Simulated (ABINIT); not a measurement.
# A GW chain in ABINIT: LiHF2 (C2/m)

Aim: the G0W0 gap of LiHF2 (C2/m) on PBEsol, step by step.

Program: ABINIT 10.8.3. Level of theory: PBEsol and many-body steps on it, plane waves. Results are calculated unless marked as measured.

This is a report of a sequence of runs, with most program output left out.

## 1. Starting point

Symmetry: C2/m, No. 12, monoclinic system. Conventional cell: a = 5.095 Å, b = 3.070 Å, c = 4.903 Å, α = 90.00°, β = 121.02°, γ = 90.00°. Nearest to Li lie 6 F at 2.00 to 2.04 Å. H has 2 F at 1.14 Å nearest. Nearest to F lie 1 H at 1.14 Å and 3 Li at 2.00 to 2.04 Å. Farther neighbours and most contacts between anions are not listed.

The cell and positions are those that the Materials Project relaxed with its own functionals (PBE, PBE+U or r2SCAN), kept fixed.

## 2. Ground state

This step: ABINIT 10.8.3; DFT, PBEsol, plane waves, norm-conserving pseudopotentials.

The ground-state density comes first.

run.abi

```
acell 3*1.0 Angstrom
rprim 
  2.547496000000 -1.534899000000 -0.000000000000
  2.547496000000 1.534899000000 -0.000000000000
  -2.526944000000 -0.000000000000 4.201520000000
ntypat 3
znucl 3 1 9
natom 4
typat 1 2 3 3
xred 
  0.000000000000 0.000000000000 0.000000000000
  0.000000000000 0.000000000000 0.500000000000
  0.209803000000 0.209803000000 0.750702000000
  0.790197000000 0.790197000000 0.249298000000
pp_dirpath "pseudos"
pseudos "Li.upf, H.upf, F.upf"
ecut 36
ngkpt 8 8 6
nshiftk 1
shiftk 0 0 0
kptopt 1
chksymbreak 0
nband 15
occopt 1
tolvrs 1e-10
nstep 60
prtwf 0
optforces 0
optstress 0
indata_prefix "in"
outdata_prefix "out"
tmpdata_prefix "tmp"
```

Run with:

```bash
$ OMP_NUM_THREADS=1 mpirun -n 4 abinit run.abi > log
```

The job ended after 53 s (4 MPI ranks of Intel Xeon Platinum 8259CL at 2.50GHz (Skylake/Cascade Lake), shared host; peak memory 0.37 GiB; 3.5 min of CPU time).

This step gave:

| Item | Value |
| --- | --- |
| total energy | -1551.6099 eV |
| gap | 8.405 eV |
| k of the valence top | 0.125, 0.125, 0.3333 |
| k of the conduction bottom | 0, 0, 0 |
| least direct gap | 8.531 eV |

The gap is indirect, with the least direct gap 0.13 eV higher.

## 3. Bands along the symmetry lines

The cheap functional maps the bands first; the places of the edges decide which points the dearer methods must see.

run.abi

```
acell 3*1.0 Angstrom
rprim 
  2.547496000000 -1.534899000000 -0.000000000000
  2.547496000000 1.534899000000 -0.000000000000
  -2.526944000000 -0.000000000000 4.201520000000
ntypat 3
znucl 3 1 9
natom 4
typat 1 2 3 3
xred 
  0.000000000000 0.000000000000 0.000000000000
  0.000000000000 0.000000000000 0.500000000000
  0.209803000000 0.209803000000 0.750702000000
  0.790197000000 0.790197000000 0.249298000000
pp_dirpath "pseudos"
pseudos "Li.upf, H.upf, F.upf"
ecut 36
iscf -2
irdden 1
kptopt 0
nkpt 76
kpt 
  0.00000000 0.00000000 0.00000000
  -0.04669799 0.04669799 0.00000000
  -0.09339598 0.09339598 0.00000000
  -0.14009397 0.14009397 0.00000000
  -0.18679196 0.18679196 0.00000000
  -0.23348995 0.23348995 0.00000000
  -0.28018794 0.28018794 0.00000000
  -0.32688593 0.32688593 0.00000000
  -0.37358392 0.37358392 -0.00000000
  -0.62641608 -0.37358392 0.00000000
  -0.61061407 -0.38938593 0.00000000
  -0.59481206 -0.40518794 0.00000000
  -0.57901005 -0.42098995 0.00000000
  -0.56320804 -0.43679196 0.00000000
  -0.54740603 -0.45259397 0.00000000
  -0.53160402 -0.46839598 0.00000000
  -0.51580201 -0.48419799 0.00000000
  -0.50000000 -0.50000000 0.00000000
  -0.43750000 -0.43750000 0.00000000
  -0.37500000 -0.37500000 0.00000000
  -0.31250000 -0.31250000 0.00000000
  -0.25000000 -0.25000000 0.00000000
  -0.18750000 -0.18750000 0.00000000
  -0.12500000 -0.12500000 0.00000000
  -0.06250000 -0.06250000 0.00000000
  0.00000000 0.00000000 0.00000000
  -0.06250000 -0.06250000 0.06250000
  -0.12500000 -0.12500000 0.12500000
  -0.18750000 -0.18750000 0.18750000
  -0.25000000 -0.25000000 0.25000000
  -0.31250000 -0.31250000 0.31250000
  -0.37500000 -0.37500000 0.37500000
  -0.43750000 -0.43750000 0.43750000
  -0.50000000 -0.50000000 0.50000000
  -0.52407588 -0.47592412 0.50000000
  -0.54815177 -0.45184823 0.50000000
  -0.57222765 -0.42777235 0.50000000
  -0.59630353 -0.40369647 0.50000000
  -0.62037942 -0.37962058 0.50000000
  -0.64445530 -0.35554470 0.50000000
  -0.66853119 -0.33146881 0.50000000
  -0.69260707 -0.30739293 0.50000000
  -0.30739293 0.30739293 0.50000000
  -0.26896881 0.26896881 0.50000000
  -0.23054470 0.23054470 0.50000000
  -0.19212058 0.19212058 0.50000000
  -0.15369647 0.15369647 0.50000000
  -0.11527235 0.11527235 0.50000000
  -0.07684823 0.07684823 0.50000000
  -0.03842412 0.03842412 0.50000000
  0.00000000 0.00000000 0.50000000
  0.00000000 0.00000000 0.43750000
  0.00000000 0.00000000 0.37500000
  0.00000000 0.00000000 0.31250000
  0.00000000 0.00000000 0.25000000
  0.00000000 0.00000000 0.18750000
  0.00000000 0.00000000 0.12500000
  0.00000000 0.00000000 0.06250000
  0.00000000 0.00000000 0.00000000
  -0.50000000 0.00000000 0.50000000
  -0.43750000 0.00000000 0.43750000
  -0.37500000 0.00000000 0.37500000
  -0.31250000 0.00000000 0.31250000
  -0.25000000 0.00000000 0.25000000
  -0.18750000 0.00000000 0.18750000
  -0.12500000 0.00000000 0.12500000
  -0.06250000 0.00000000 0.06250000
  0.00000000 0.00000000 0.00000000
  -0.06250000 0.00000000 0.00000000
  -0.12500000 0.00000000 0.00000000
  -0.18750000 0.00000000 0.00000000
  -0.25000000 0.00000000 0.00000000
  -0.31250000 0.00000000 0.00000000
  -0.37500000 0.00000000 0.00000000
  -0.43750000 0.00000000 0.00000000
  -0.50000000 0.00000000 -0.00000000
istwfk *1
nband 16
nbdbuf 2
tolwfr 1e-08
nstep 40
prtwf 0
prtvol 0
indata_prefix "in"
outdata_prefix "out"
tmpdata_prefix "tmp"
```

The job ended after 15 s (4 MPI ranks; peak memory 0.32 GiB; 59 s of CPU time).

Numbers from this step:

| Quantity | Value |
| --- | --- |
| gap | 8.408 eV |
| k of the valence top | 0, 0, 0.5 |
| k of the conduction bottom | 0, 0, 0 |
| least direct gap | 8.531 eV |

The gap is 8.408 eV, +0.003 eV from the run before at this level.

The electronic bands at the labelled points (eV, zero at the top of the highest filled band):

```
     point  band 6  band 7  band 8  band 9  band 10  band 11  band 12  band 13
         Γ   -0.32   -0.24   -0.21   -0.12     8.41    12.75    17.61    18.99
   halfway   -1.14   -0.76   -0.46   -0.20    10.69    14.99    16.33    17.39
         C   -1.59   -0.86   -0.59   -0.32    14.07    14.12    14.84    15.37
jump to C2   -1.59   -0.86   -0.59   -0.32    14.07    14.12    14.84    15.37
   halfway   -1.35   -0.74   -0.62   -0.17    13.31    14.19    15.23    15.27
        Y2   -1.24   -0.72   -0.63   -0.07    12.99    14.07    15.20    15.65
   halfway   -1.49   -0.77   -0.19   -0.17    10.37    14.03    16.84    17.65
         Γ   -0.32   -0.24   -0.21   -0.12     8.41    12.75    17.61    18.99
   halfway   -0.87   -0.51   -0.44   -0.38    10.04    14.50    16.66    18.16
        M2   -1.54   -0.72   -0.71   -0.66    12.15    14.70    16.29    17.42
   halfway   -1.55   -1.23   -0.86   -0.43    12.88    14.85    15.92    16.79
         D   -1.72   -1.62   -0.70   -0.36    14.27    14.40    14.71    16.13
jump to D2   -1.72   -1.62   -0.70   -0.36    14.27    14.40    14.71    16.13
   halfway   -1.51   -0.93   -0.23   -0.14    11.27    13.29    16.80    17.31
         A   -0.53   -0.42   -0.11    0.00     9.59    12.28    17.04    19.19
   halfway   -0.46   -0.37   -0.15   -0.07     8.99    12.48    17.47    19.08
         Γ   -0.32   -0.24   -0.21   -0.12     8.41    12.75    17.61    18.99
jump to L2   -0.98   -0.61   -0.39   -0.32    11.58    14.21    15.98    17.32
   halfway   -0.67   -0.56   -0.28   -0.20     9.94    14.25    16.49    17.88
         Γ   -0.32   -0.24   -0.21   -0.12     8.41    12.75    17.61    18.99
   halfway   -0.92   -0.72   -0.56   -0.11    10.20    14.05    16.92    18.17
        V2   -1.45   -1.12   -0.92   -0.14    13.43    14.29    14.84    17.04
```

## 4. Empty states on the mesh, 4×4×2 mesh, 34 bands

The sums over transitions need many empty states on a uniform mesh; this step solves for them.

run.abi

```
acell 3*1.0 Angstrom
rprim 
  2.547496000000 -1.534899000000 -0.000000000000
  2.547496000000 1.534899000000 -0.000000000000
  -2.526944000000 -0.000000000000 4.201520000000
ntypat 3
znucl 3 1 9
natom 4
typat 1 2 3 3
xred 
  0.000000000000 0.000000000000 0.000000000000
  0.000000000000 0.000000000000 0.500000000000
  0.209803000000 0.209803000000 0.750702000000
  0.790197000000 0.790197000000 0.249298000000
pp_dirpath "pseudos"
pseudos "Li.upf, H.upf, F.upf"
ecut 36
ngkpt 4 4 2
nshiftk 1
shiftk 0 0 0
kptopt 1
chksymbreak 0
iscf -2
irdden 1
istwfk *1
nband 34
nbdbuf 4
tolwfr 1e-09
nstep 60
prtvol 0
indata_prefix "in"
outdata_prefix "out"
tmpdata_prefix "tmp"
```

It took 9 s on 4 MPI ranks; peak memory 0.3 GiB; 35 s of CPU time.

Numbers from this step:

```yaml
gap: 8.408 eV
k_of_the_valence_top: 0, 0, 0.5
k_of_the_conduction_bottom: 0, 0, 0
least_direct_gap: 8.531 eV
k_points_computed: 14
lowest_point_of_the_top_converged_band_above_the_valence_top: 41.45 eV
```

On this mesh the gap is 8.408 eV.

## 5. Screening, 4×4×2 mesh, 30 bands, screening to 106.1 eV

The RPA dielectric matrix is built and inverted for each q.

This step: RPA screening on PBEsol, plane waves, norm-conserving pseudopotentials.

run.abi: that of step 4 with these lines changed.

```diff
@@ -22,10 +22,11 @@
 chksymbreak 0
-iscf -2
-irdden 1
 istwfk *1
-nband 34
-nbdbuf 4
-tolwfr 1e-09
-nstep 60
-prtvol 0
+occopt 1
+irdwfk 1
+optdriver 3
+nband 30
+ecuteps 3.9
+inclvkb 2
+awtr 1
+symchi 1
 indata_prefix "in"
```

Run time: 7.9 s. Hardware: 4 MPI ranks; peak memory 0.5 GiB.

Numbers from this step:

```
ε∞ with local fields, on this mesh, along the program's q direction : 2.048
the same without local fields                                       : 2.139
plasma frequency                                                    : 27.48 eV
plane waves in the screening matrix                                 : 89
```

Local fields lower ε∞ by 4 %. On a Γ-centred mesh this coarse the value itself is usually too large, while a short band sum pulls it down.

## 6. Self-energy, 4×4×2 mesh, 30 bands, screening to 106.1 eV

The self-energy is evaluated for the states that the input lists, and the levels follow from it, in one-shot runs by the linearised quasiparticle equation.

This step: G0W0 on PBEsol, plane waves, norm-conserving pseudopotentials.

run.abi: that of step 5 with these lines changed.

```diff
@@ -25,8 +25,17 @@
 irdwfk 1
-optdriver 3
+optdriver 4
 nband 30
+gwcalctyp 0
+ecutsigx 36
+symsigma 1
+nkptgw 2
+kptgw 
+  0.0000000000 0.0000000000 0.5000000000
+  0.0000000000 0.0000000000 0.0000000000
+bdgw 
+  8 11
+  8 11
 ecuteps 3.9
-inclvkb 2
-awtr 1
-symchi 1
+irdscr 1
+ppmodel 1
 indata_prefix "in"
```

Elapsed: 3.8 s, on 4 MPI ranks; peak memory 0.43 GiB; 14 s of CPU time.

Numbers from this step:

| Quantity | Value |
| --- | --- |
| G0W0 gap on the points computed | 12.64 eV |
| starting gap on the mesh | 8.408 eV |
| k of the valence top | 0, 0, 0 |
| k of the conduction bottom | 0, 0, 0 |
| Z at the valence top | 0.836 |
| Z at the conduction bottom | 0.899 |
| least direct G0W0 gap on the computed points | 12.64 eV |

The gap on the mesh goes from 8.41 eV to 12.64 eV, a correction of +4.23 eV.

Limits: finite bands, cutoff and mesh; coarse k mesh. v1 is the top filled band, c1 the lowest empty one. The levels before and after the correction (eV, zero at the valence-band top of each column):

```
           conduction bottom  valence top
Kohn-Sham               8.41         0.00
     G0W0              12.64         0.00
```

```
           level  energy (eV)
Kohn-Sham   Γ v2       -0.209
Kohn-Sham   Γ v1       -0.123
Kohn-Sham   Γ c1        8.408
Kohn-Sham   Γ c2       12.747
     G0W0   Γ v2       -0.413
     G0W0   Γ v1        0.000
     G0W0   Γ c1       12.639
     G0W0   Γ c2       17.210
```

## 7. Where the time went

Times are wall times on 4 MPI ranks of Intel Xeon Platinum 8259CL at 2.50GHz (Skylake/Cascade Lake), shared host, good to a factor of about two.

```
                          step   time  share  memory (GiB)
                  ground state   53 s   60 %          0.37
bands along the symmetry lines   15 s   17 %          0.32
      empty states on the mesh    9 s   10 %           0.3
                     screening  7.9 s    9 %           0.5
                   self-energy  3.8 s    4 %          0.43
```

## 8. Outcome

```yaml
pbesol_gap: 8.40 eV, indirect
g0w0_gap_on_the_mesh: 12.64 eV
gw_settings: 4×4×2 mesh, 30 bands, screening to 106.1 eV, Godby-Needs plasmon pole
known_limits: not at the basis limit; coarse k mesh
```

In words: G0W0 moves the gap on the mesh from 8.41 eV to 12.64 eV (+4.23 eV), with Z of 0.84 and 0.90 at the edges. Local fields lower the RPA ε∞ on this mesh from 2.14 to 2.05; a Γ-centred mesh this coarse tends to raise both, most where the direct gap is narrow, while a short band sum lowers them. Only 2 of the mesh's irreducible points were corrected, so a valley elsewhere could overtake. The dearest step here is «ground state». Bands and cutoff are finite, so the gap is not at the basis limit. The miss can reach some tenths of an eV and take either sign; the mesh is an error of its own. In the G0W0 run levels were corrected at 2 k points alone, so a gap called «on the mesh» is the least over those, and an edge elsewhere would be missed. The 4×4×2 mesh is coarse for this cell, which bears on the long-range parts of exchange and screening.

[Paths, hosts, dates, memory and timing lines, banners, echoed tables and standing remarks are left out of the program output.]

[Logs are printed without paths, hosts, clocks, repeated set-up lines and the standing remarks that a program may print on its own settings, such as how far it seeks lower states.]

[Runs of the session that timed out or met a known fault of the program may be left out.]

[Hosts, paths, dates, database ids (printed as entryN), source tags and the programs' standing remarks are cut or masked in the printed files.]

[G0W0 gaps are taken among the corrected bands and points alone; a level outside them can change the order at an edge.]

[Where the unnamed code stands beside ABINIT at settings called matched, ABINIT's density can come from a denser mesh and the files from another edition; pairs whose starting gaps differed by over 0.03 eV were left out, so agreement reads better than it is.]
